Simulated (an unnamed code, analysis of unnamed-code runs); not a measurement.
# Migration in Li9S3N (Pm-3m): H transfer from N to Li, charge 0, part 2 of 3

Wanted: path and barrier of a jump of H in Li9S3N (Pm-3m) at charge 0. The case: H transfer from N to Li, in a cell of 104 host atoms with 1 H put in.

unnamed code; plane-wave PAW DFT, PBEsol; nudged elastic band between two relaxed defect structures.

So far: Starting point; Relaxation of the start point, charge 0; Relaxation of the end point, charge 0.

## (4) Nudged elastic band, charge 0

5 movable images are laid between the ends on a pair-potential path, which keeps atoms from colliding in the first guess. Each image feels the true force across the path and a spring force along it. The highest image is set to climb to the top of the path.

This step: plane-wave PAW DFT, PBEsol; nudged elastic band between two relaxed defect structures.

The input, q0_M1.neb/input.yaml:

```yaml
crystal:
  lattice:
    - [10.90945599, 0.0, 0.0]
    - [0.0, 10.90945599, 0.0]
    - [0.0, 0.0, 10.90945599]
  atoms:
    - { symbol: Li, position: [0.39173129, 0.10738482, 0.39273089] }
    - { symbol: Li, position: [0.10813515, 0.10726039, 0.10788664] }
    - { symbol: Li, position: [0.38575473, 0.38026687, 0.38092566] }
    - { symbol: Li, position: [0.10940462, 0.39200943, 0.10783745] }
    - { symbol: Li, position: [0.39267423, 0.1076528, 0.10835519] }
    - { symbol: Li, position: [0.39176124, 0.39205829, 0.10813292] }
    - { symbol: Li, position: [0.24482612, 0.24373829, 0.24441819] }
    - { symbol: Li, position: [0.11101316, 0.39210476, 0.39276527] }
    - { symbol: Li, position: [0.10932994, 0.10713476, 0.39262531] }
    - { symbol: S, position: [0.25018898, 0.24880096, 0.00063393] }
    - { symbol: S, position: [0.00121534, 0.24989243, 0.25055214] }
    - { symbol: S, position: [0.25017111, -4.46e-05, 0.2494857] }
    - { symbol: "N", position: [-0.00034747, -5.254e-05, 0.00062717] }
    - { symbol: Li, position: [0.39246141, 0.10776391, 0.8932772] }
    - { symbol: Li, position: [0.10965762, 0.10734236, 0.60845225] }
    - { symbol: Li, position: [0.39123218, 0.39159896, 0.89351273] }
    - { symbol: Li, position: [0.11143846, 0.39210028, 0.607828] }
    - { symbol: Li, position: [0.39192149, 0.10722666, 0.60908482] }
    - { symbol: Li, position: [0.38642395, 0.38059658, 0.62065561] }
    - { symbol: Li, position: [0.24465119, 0.24402798, 0.75650237] }
    - { symbol: Li, position: [0.10887506, 0.39179764, 0.8929678] }
    - { symbol: Li, position: [0.10776958, 0.10697147, 0.89302466] }
    - { symbol: S, position: [0.25209844, 0.24840788, 0.50084088] }
    - { symbol: S, position: [0.00123758, 0.24982571, 0.75064977] }
    - { symbol: S, position: [0.2501478, -0.00017791, 0.75171828] }
    - { symbol: "N", position: [0.00022063, -7.083e-05, 0.50059498] }
    - { symbol: Li, position: [0.38638174, 0.61990665, 0.38123901] }
    - { symbol: Li, position: [0.10966039, 0.60784741, 0.10798077] }
    - { symbol: Li, position: [0.39124465, 0.89278494, 0.39229566] }
    - { symbol: Li, position: [0.10781944, 0.89237683, 0.10765216] }
    - { symbol: Li, position: [0.39190197, 0.60839946, 0.10793098] }
    - { symbol: Li, position: [0.39249434, 0.89256194, 0.10846727] }
    - { symbol: Li, position: [0.24470583, 0.75575735, 0.24472817] }
    - { symbol: Li, position: [0.10887532, 0.89226769, 0.39247501] }
    - { symbol: Li, position: [0.11138636, 0.60715951, 0.39272073] }
    - { symbol: S, position: [0.25014195, 0.75105605, 0.00048095] }
    - { symbol: S, position: [0.0011702, 0.74997626, 0.25050806] }
    - { symbol: S, position: [0.25206797, 0.50014815, 0.24905739] }
    - { symbol: "N", position: [0.00021567, 0.49991984, 0.00061694] }
    - { symbol: Li, position: [0.39159475, 0.60830491, 0.8936724] }
    - { symbol: Li, position: [0.11198006, 0.60743705, 0.6080754] }
    - { symbol: Li, position: [0.3922251, 0.89226145, 0.8929763] }
[... 6 lines left out ...]
    - { symbol: S, position: [0.25198171, 0.75147446, 0.5004468] }
    - { symbol: S, position: [0.00128019, 0.74999463, 0.75063714] }
    - { symbol: S, position: [0.25194519, 0.49973582, 0.7521933] }
    - { symbol: "N", position: [0.00123356, 0.49991807, 0.50059841] }
[... 9 lines left out ...]
    - { symbol: S, position: [0.75097484, 0.24968941, 0.00072059] }
    - { symbol: S, position: [0.50147978, 0.24906485, 0.24973495] }
    - { symbol: S, position: [0.751016, 2.679e-05, 0.25034799] }
    - { symbol: "N", position: [0.50130394, -6.453e-05, 0.0006227] }
[... 9 lines left out ...]
    - { symbol: S, position: [0.7497137, 0.25027536, 0.50068263] }
    - { symbol: S, position: [0.50173897, 0.24898823, 0.75148851] }
    - { symbol: S, position: [0.750963, -0.00011878, 0.75086103] }
    - { symbol: "N", position: [0.50103636, -7.541e-05, 0.50061159] }
[... 9 lines left out ...]
    - { symbol: S, position: [0.7509815, 0.75017567, 0.00061652] }
    - { symbol: S, position: [0.50169853, 0.75079268, 0.2496798] }
    - { symbol: S, position: [0.74978178, 0.49998176, 0.25090508] }
    - { symbol: "N", position: [0.5010428, 0.49992766, 0.00061774] }
[... 9 lines left out ...]
    - { symbol: S, position: [0.74976065, 0.74954809, 0.50050745] }
    - { symbol: S, position: [0.50190261, 0.75083287, 0.75150452] }
    - { symbol: S, position: [0.74974865, 0.49980629, 0.75024458] }
    - { symbol: "N", position: [0.50353319, 0.49978052, 0.50048117] }
    - { symbol: H, position: [0.40582213, 0.50039456, 0.50110842] }
basis:
  ecutwfc: 420
  xc_grid: 2
hamiltonian:
  xc: pbesol
kpoints:
  mp_grid: { grid: [1, 1, 1], shift: [0.25, 0.25, 0.25] }
magnetization:
  spin_polarized: true
  initial_magnetization: 1
  spin_locking: { lock_magnetization: hard }
scf:
  occupations: { method: fixed }
  max_iter: 120
output:
  forces: true
neb:
  images: 5
  f_tol: 0.04
  climbing: true
  initial_path: idpp
  max_iterations: 45
  order_check: false
  final_atoms:
[... 9 lines left out ...]
    - { symbol: S, position: [0.25047463, 0.24913475, 0.00035707] }
    - { symbol: S, position: [0.0008315, 0.24994295, 0.25046198] }
    - { symbol: S, position: [0.25045339, -3.891e-05, 0.24963967] }
    - { symbol: "N", position: [0.00019377, -5.148e-05, 0.00051292] }
[... 9 lines left out ...]
    - { symbol: S, position: [0.25007648, 0.24439917, 0.50047024] }
    - { symbol: S, position: [0.00066007, 0.24989787, 0.7505777] }
    - { symbol: S, position: [0.25046645, -8.737e-05, 0.75126318] }
    - { symbol: "N", position: [-0.00065752, -5.76e-05, 0.50045974] }
[... 12 lines left out ...]
    - { symbol: "N", position: [-0.00049526, 0.49995151, 0.00034546] }
[... 12 lines left out ...]
    - { symbol: "N", position: [0.00231035, 0.49997631, 0.5004918] }
[... 12 lines left out ...]
    - { symbol: "N", position: [0.50096662, -4.942e-05, 0.00051463] }
[... 10 lines left out ...]
    - { symbol: S, position: [0.50028681, 0.24991688, 0.7504676] }
    - { symbol: S, position: [0.7506008, -7.533e-05, 0.75064803] }
    - { symbol: "N", position: [0.50141528, -5.265e-05, 0.50047476] }
[... 9 lines left out ...]
    - { symbol: S, position: [0.75063329, 0.75001357, 0.00047327] }
    - { symbol: S, position: [0.50038265, 0.74997889, 0.25041896] }
    - { symbol: S, position: [0.75052307, 0.49991756, 0.25120537] }
    - { symbol: "N", position: [0.50140002, 0.49994063, 0.00046093] }
[... 1 line left out ...]
    - { symbol: Li, position: [0.60859953, 0.61081728, 0.61138426] }
    - { symbol: Li, position: [0.89210336, 0.89151263, 0.89209526] }
    - { symbol: Li, position: [0.60925927, 0.89134258, 0.60893171] }
    - { symbol: Li, position: [0.89422628, 0.60837439, 0.60895681] }
    - { symbol: Li, position: [0.89186464, 0.89155929, 0.60915546] }
    - { symbol: Li, position: [0.75199026, 0.75013839, 0.7507453] }
    - { symbol: Li, position: [0.60944102, 0.89153477, 0.89213848] }
    - { symbol: Li, position: [0.60923397, 0.60837872, 0.89196239] }
    - { symbol: S, position: [0.75041614, 0.74919653, 0.50054265] }
    - { symbol: S, position: [0.50021824, 0.7499431, 0.75045433] }
    - { symbol: S, position: [0.75037244, 0.49998598, 0.74976241] }
    - { symbol: "N", position: [0.5050216, 0.49994277, 0.50031429] }
    - { symbol: H, position: [0.31269603, 0.49981967, 0.49957802] }
```

Started as:

```sh
dft run input.yaml --threads 32 --pin off --max-ram 84787MiB --backend cuda --events-out ev --progress --plain --runs-dir out --max-vram 78GiB
```

Elapsed: 28 s, on 1 × NVIDIA GB200 with 32 threads of Arm Neoverse V2, shared host; peak memory 2.5 GiB.

Images along the path:

```tsv
image	path (Å)	energy (eV)	H105: x, y, z (Å)
0	0.000	0.0000	4.427, 5.459, 5.467
1	0.184	0.0290	4.318, 5.457, 5.463
2	0.369	0.1850	4.177, 5.458, 5.461
3	0.553	0.4230	4.023, 5.457, 5.462
4	0.738	0.4720	3.860, 5.455, 5.463
5	0.972	0.4520	3.634, 5.454, 5.460
6	1.206	0.4410	3.411, 5.453, 5.450
```

Numbers from this step:

```yaml
free_energy: -39006.0573 eV
total_moment: 1 μB
integral_of_the_absolute_spin_density: 1.080 μB
spin_contamination: 0.002647
barrier_forward: 0.4722 eV
barrier_backward: 0.03056 eV
end_less_start: 0.4416 eV
hop_length: 1.016 Å
```

Track of the atom that was set to move:

```tsv
image	x (Å)	y (Å)	z (Å)	nearest neighbour	distance (Å)
0	4.427	5.459	5.467	N	1.066
1	4.318	5.457	5.463	N	1.082
2	4.177	5.458	5.461	N	1.186
3	4.023	5.457	5.462	N	1.421
4	3.86	5.455	5.463	N	1.656
5	3.634	5.454	5.46	Li	1.806
6	3.411	5.453	5.45	Li	1.868
```

The band met its tolerance of 0.04 eV/Å after 7 iterations, with image 4 on top (the start counts as 0). H105, which moves farthest between the ends, has 1 N at 1.07 Å nearest at the start and 1 N at 1.66 Å and 4 Li at 1.77 Å at the top.

## (5) Single point at the start point, PBEsol, denser k-mesh

Three single points on a mesh of more k-points (start, top, end) test the sampling. The start is shown; top and end are run alike.

This step: plane-wave PAW DFT, PBEsol; single point of a defect supercell on a structure of the PBEsol path.

The input, q0_M1.start.mesh/input.yaml:

```yaml
crystal:
  lattice:
    - [10.90945599, 0.0, 0.0]
    - [0.0, 10.90945599, 0.0]
    - [0.0, 0.0, 10.90945599]
  atoms:
    - { symbol: Li, position: [0.39173129, 0.10738482, 0.39273089] }
    - { symbol: Li, position: [0.10813515, 0.10726039, 0.10788664] }
    - { symbol: Li, position: [0.38575473, 0.38026687, 0.38092566] }
    - { symbol: Li, position: [0.10940462, 0.39200943, 0.10783745] }
    - { symbol: Li, position: [0.39267423, 0.1076528, 0.10835519] }
    - { symbol: Li, position: [0.39176124, 0.39205829, 0.10813292] }
    - { symbol: Li, position: [0.24482612, 0.24373829, 0.24441819] }
    - { symbol: Li, position: [0.11101316, 0.39210476, 0.39276527] }
    - { symbol: Li, position: [0.10932994, 0.10713476, 0.39262531] }
    - { symbol: S, position: [0.25018898, 0.24880096, 0.00063393] }
    - { symbol: S, position: [0.00121534, 0.24989243, 0.25055214] }
    - { symbol: S, position: [0.25017111, -4.46e-05, 0.2494857] }
    - { symbol: "N", position: [-0.00034747, -5.254e-05, 0.00062717] }
    - { symbol: Li, position: [0.39246141, 0.10776391, 0.8932772] }
    - { symbol: Li, position: [0.10965762, 0.10734236, 0.60845225] }
    - { symbol: Li, position: [0.39123218, 0.39159896, 0.89351273] }
    - { symbol: Li, position: [0.11143846, 0.39210028, 0.607828] }
    - { symbol: Li, position: [0.39192149, 0.10722666, 0.60908482] }
    - { symbol: Li, position: [0.38642395, 0.38059658, 0.62065561] }
    - { symbol: Li, position: [0.24465119, 0.24402798, 0.75650237] }
    - { symbol: Li, position: [0.10887506, 0.39179764, 0.8929678] }
    - { symbol: Li, position: [0.10776958, 0.10697147, 0.89302466] }
    - { symbol: S, position: [0.25209844, 0.24840788, 0.50084088] }
    - { symbol: S, position: [0.00123758, 0.24982571, 0.75064977] }
    - { symbol: S, position: [0.2501478, -0.00017791, 0.75171828] }
    - { symbol: "N", position: [0.00022063, -7.083e-05, 0.50059498] }
    - { symbol: Li, position: [0.38638174, 0.61990665, 0.38123901] }
    - { symbol: Li, position: [0.10966039, 0.60784741, 0.10798077] }
    - { symbol: Li, position: [0.39124465, 0.89278494, 0.39229566] }
    - { symbol: Li, position: [0.10781944, 0.89237683, 0.10765216] }
    - { symbol: Li, position: [0.39190197, 0.60839946, 0.10793098] }
    - { symbol: Li, position: [0.39249434, 0.89256194, 0.10846727] }
    - { symbol: Li, position: [0.24470583, 0.75575735, 0.24472817] }
    - { symbol: Li, position: [0.10887532, 0.89226769, 0.39247501] }
    - { symbol: Li, position: [0.11138636, 0.60715951, 0.39272073] }
    - { symbol: S, position: [0.25014195, 0.75105605, 0.00048095] }
    - { symbol: S, position: [0.0011702, 0.74997626, 0.25050806] }
    - { symbol: S, position: [0.25206797, 0.50014815, 0.24905739] }
    - { symbol: "N", position: [0.00021567, 0.49991984, 0.00061694] }
    - { symbol: Li, position: [0.39159475, 0.60830491, 0.8936724] }
    - { symbol: Li, position: [0.11198006, 0.60743705, 0.6080754] }
    - { symbol: Li, position: [0.3922251, 0.89226145, 0.8929763] }
    - { symbol: Li, position: [0.10917281, 0.89206121, 0.6079842] }
    - { symbol: Li, position: [0.38620312, 0.62002999, 0.62076761] }
    - { symbol: Li, position: [0.39162779, 0.89298171, 0.60901461] }
    - { symbol: Li, position: [0.24437114, 0.75628394, 0.75699023] }
    - { symbol: Li, position: [0.10750289, 0.89252718, 0.89322248] }
    - { symbol: Li, position: [0.10912213, 0.60729282, 0.8926855] }
    - { symbol: S, position: [0.25198171, 0.75147446, 0.5004468] }
    - { symbol: S, position: [0.00128019, 0.74999463, 0.75063714] }
    - { symbol: S, position: [0.25194519, 0.49973582, 0.7521933] }
    - { symbol: "N", position: [0.00123356, 0.49991807, 0.50059841] }
    - { symbol: Li, position: [0.89186533, 0.108178, 0.39285972] }
    - { symbol: Li, position: [0.61049405, 0.10773616, 0.10839055] }
    - { symbol: Li, position: [0.89191481, 0.39216328, 0.39288739] }
    - { symbol: Li, position: [0.61006787, 0.39173616, 0.10788363] }
    - { symbol: Li, position: [0.89174499, 0.10791537, 0.10859963] }
    - { symbol: Li, position: [0.89194222, 0.39216762, 0.10886032] }
    - { symbol: Li, position: [0.75307536, 0.24786291, 0.24857618] }
    - { symbol: Li, position: [0.61183503, 0.38794604, 0.38860331] }
    - { symbol: Li, position: [0.61003743, 0.10719162, 0.39234004] }
    - { symbol: S, position: [0.75097484, 0.24968941, 0.00072059] }
    - { symbol: S, position: [0.50147978, 0.24906485, 0.24973495] }
    - { symbol: S, position: [0.751016, 2.679e-05, 0.25034799] }
    - { symbol: "N", position: [0.50130394, -6.453e-05, 0.0006227] }
    - { symbol: Li, position: [0.89154405, 0.10806489, 0.89302647] }
    - { symbol: Li, position: [0.61044689, 0.10741012, 0.60860905] }
    - { symbol: Li, position: [0.89126091, 0.39180793, 0.89285565] }
    - { symbol: Li, position: [0.61215185, 0.3880388, 0.61181898] }
    - { symbol: Li, position: [0.89202461, 0.10792806, 0.60889862] }
    - { symbol: Li, position: [0.89262167, 0.3923734, 0.60877339] }
    - { symbol: Li, position: [0.75297273, 0.24812022, 0.75239634] }
    - { symbol: Li, position: [0.60975086, 0.39169174, 0.89292466] }
    - { symbol: Li, position: [0.61018459, 0.10738836, 0.89263287] }
    - { symbol: S, position: [0.7497137, 0.25027536, 0.50068263] }
    - { symbol: S, position: [0.50173897, 0.24898823, 0.75148851] }
    - { symbol: S, position: [0.750963, -0.00011878, 0.75086103] }
    - { symbol: "N", position: [0.50103636, -7.541e-05, 0.50061159] }
    - { symbol: Li, position: [0.89258055, 0.60802794, 0.39306598] }
    - { symbol: Li, position: [0.61043004, 0.60799454, 0.10807648] }
    - { symbol: Li, position: [0.89125625, 0.89215815, 0.39251519] }
    - { symbol: Li, position: [0.61022607, 0.89197381, 0.10813079] }
    - { symbol: Li, position: [0.89202849, 0.60820333, 0.10859918] }
    - { symbol: Li, position: [0.89159485, 0.89233546, 0.10878833] }
    - { symbol: Li, position: [0.75295358, 0.75174235, 0.24880921] }
    - { symbol: Li, position: [0.60976549, 0.89222293, 0.3923429] }
    - { symbol: Li, position: [0.61211113, 0.61112985, 0.38864976] }
    - { symbol: S, position: [0.7509815, 0.75017567, 0.00061652] }
    - { symbol: S, position: [0.50169853, 0.75079268, 0.2496798] }
    - { symbol: S, position: [0.74978178, 0.49998176, 0.25090508] }
    - { symbol: "N", position: [0.5010428, 0.49992766, 0.00061774] }
    - { symbol: Li, position: [0.8916852, 0.60819245, 0.89302488] }
    - { symbol: Li, position: [0.61259483, 0.61154891, 0.61221178] }
    - { symbol: Li, position: [0.89112906, 0.89206986, 0.89280302] }
    - { symbol: Li, position: [0.60992168, 0.89208249, 0.60828813] }
    - { symbol: Li, position: [0.89287412, 0.60794445, 0.60865107] }
    - { symbol: Li, position: [0.89173749, 0.89233768, 0.60888534] }
    - { symbol: Li, position: [0.75294902, 0.75187721, 0.75260244] }
    - { symbol: Li, position: [0.61001428, 0.89203456, 0.89277122] }
    - { symbol: Li, position: [0.60989002, 0.60762483, 0.89275337] }
    - { symbol: S, position: [0.74976065, 0.74954809, 0.50050745] }
    - { symbol: S, position: [0.50190261, 0.75083287, 0.75150452] }
    - { symbol: S, position: [0.74974865, 0.49980629, 0.75024458] }
    - { symbol: "N", position: [0.50353319, 0.49978052, 0.50048117] }
    - { symbol: H, position: [0.40582213, 0.50039456, 0.50110842] }
basis:
  ecutwfc: 420
  xc_grid: 2
hamiltonian:
  xc: pbesol
kpoints:
  mp_grid: { grid: [2, 2, 2], shift: [0.5, 0.5, 0.5] }
magnetization:
  spin_polarized: true
  initial_magnetization: 1
  spin_locking: { lock_magnetization: hard }
scf:
  occupations: { method: fixed }
  max_iter: 120
output:
  forces: true
  eigenvalues: true
checkpoint:
  write: "../q0_M1.start.mesh.run"
  compress: false
  write_wavefunctions: false
  write_every: 100000
```

Run time: 2.8 s. Hardware: 1 × NVIDIA GB200 with 32 threads; peak memory 1.4 GiB; 14 s of CPU time.

This step gave:

```
free energy                           : -39006.5266 eV
total moment                          : 1 μB
integral of the absolute spin density : 1.135 μB
spin contamination                    : 0.002580
```

## (6) Barrier from single points, PBEsol, denser k-mesh

Analysis of the runs above: barrier from PBEsol single points on the PBEsol path.

It gives:

```yaml
barrier_forward: 0.4703 eV
barrier_backward: 0.03049 eV
end_less_start: 0.4398 eV
```

This gives 0.470 eV against the band's 0.472 eV (backward 0.030 against 0.031 eV). This mesh holds only the band's own point and its sign variants, so it tests the average over those and no finer sampling.

## (7) Single point at the start point, LDA

Three single points with LDA show how much the barrier depends on that choice; lattice and path are kept. The start is shown; top and end are run alike.

This step: plane-wave PAW DFT, LDA; single point of a defect supercell on a structure of the PBEsol path.

q0_M1.start.lda/input.yaml, as its differences from q0_M1.start.mesh/input.yaml of step 5:

```diff
@@ -115,5 +115,5 @@
 hamiltonian:
-  xc: pbesol
+  xc: lda
 kpoints:
-  mp_grid: { grid: [2, 2, 2], shift: [0.5, 0.5, 0.5] }
+  mp_grid: { grid: [1, 1, 1], shift: [0.25, 0.25, 0.25] }
 magnetization:
@@ -129,3 +129,3 @@
 checkpoint:
-  write: "../q0_M1.start.mesh.run"
+  write: "../q0_M1.start.lda.run"
   compress: false
```

Run time: 1.6 s. Hardware: 1 × NVIDIA GB200 with 32 threads; peak memory 1.4 GiB; 5.4 s of CPU time.

Numbers from this step:

```yaml
free_energy: -38510.0722 eV
total_moment: 1 μB
integral_of_the_absolute_spin_density: 1.051 μB
spin_contamination: 6.98e-4
```

## (8) Barrier from single points, LDA

Analysis of the runs above: barrier from LDA single points on the PBEsol path.

It gives:

* barrier forward: 0.5069 eV
* barrier backward: 0.02377 eV
* end less start: 0.4831 eV

This gives 0.507 eV against the band's 0.472 eV.

(Continued in part 3 of 3.)

[Logs are printed without paths, hosts, clocks, repeated set-up lines and the standing remarks that a program may print on its own settings, such as how far it seeks lower states.]

[Hosts, paths, dates, database ids (printed as entryN), source tags and the programs' standing remarks are cut or masked in the printed files.]
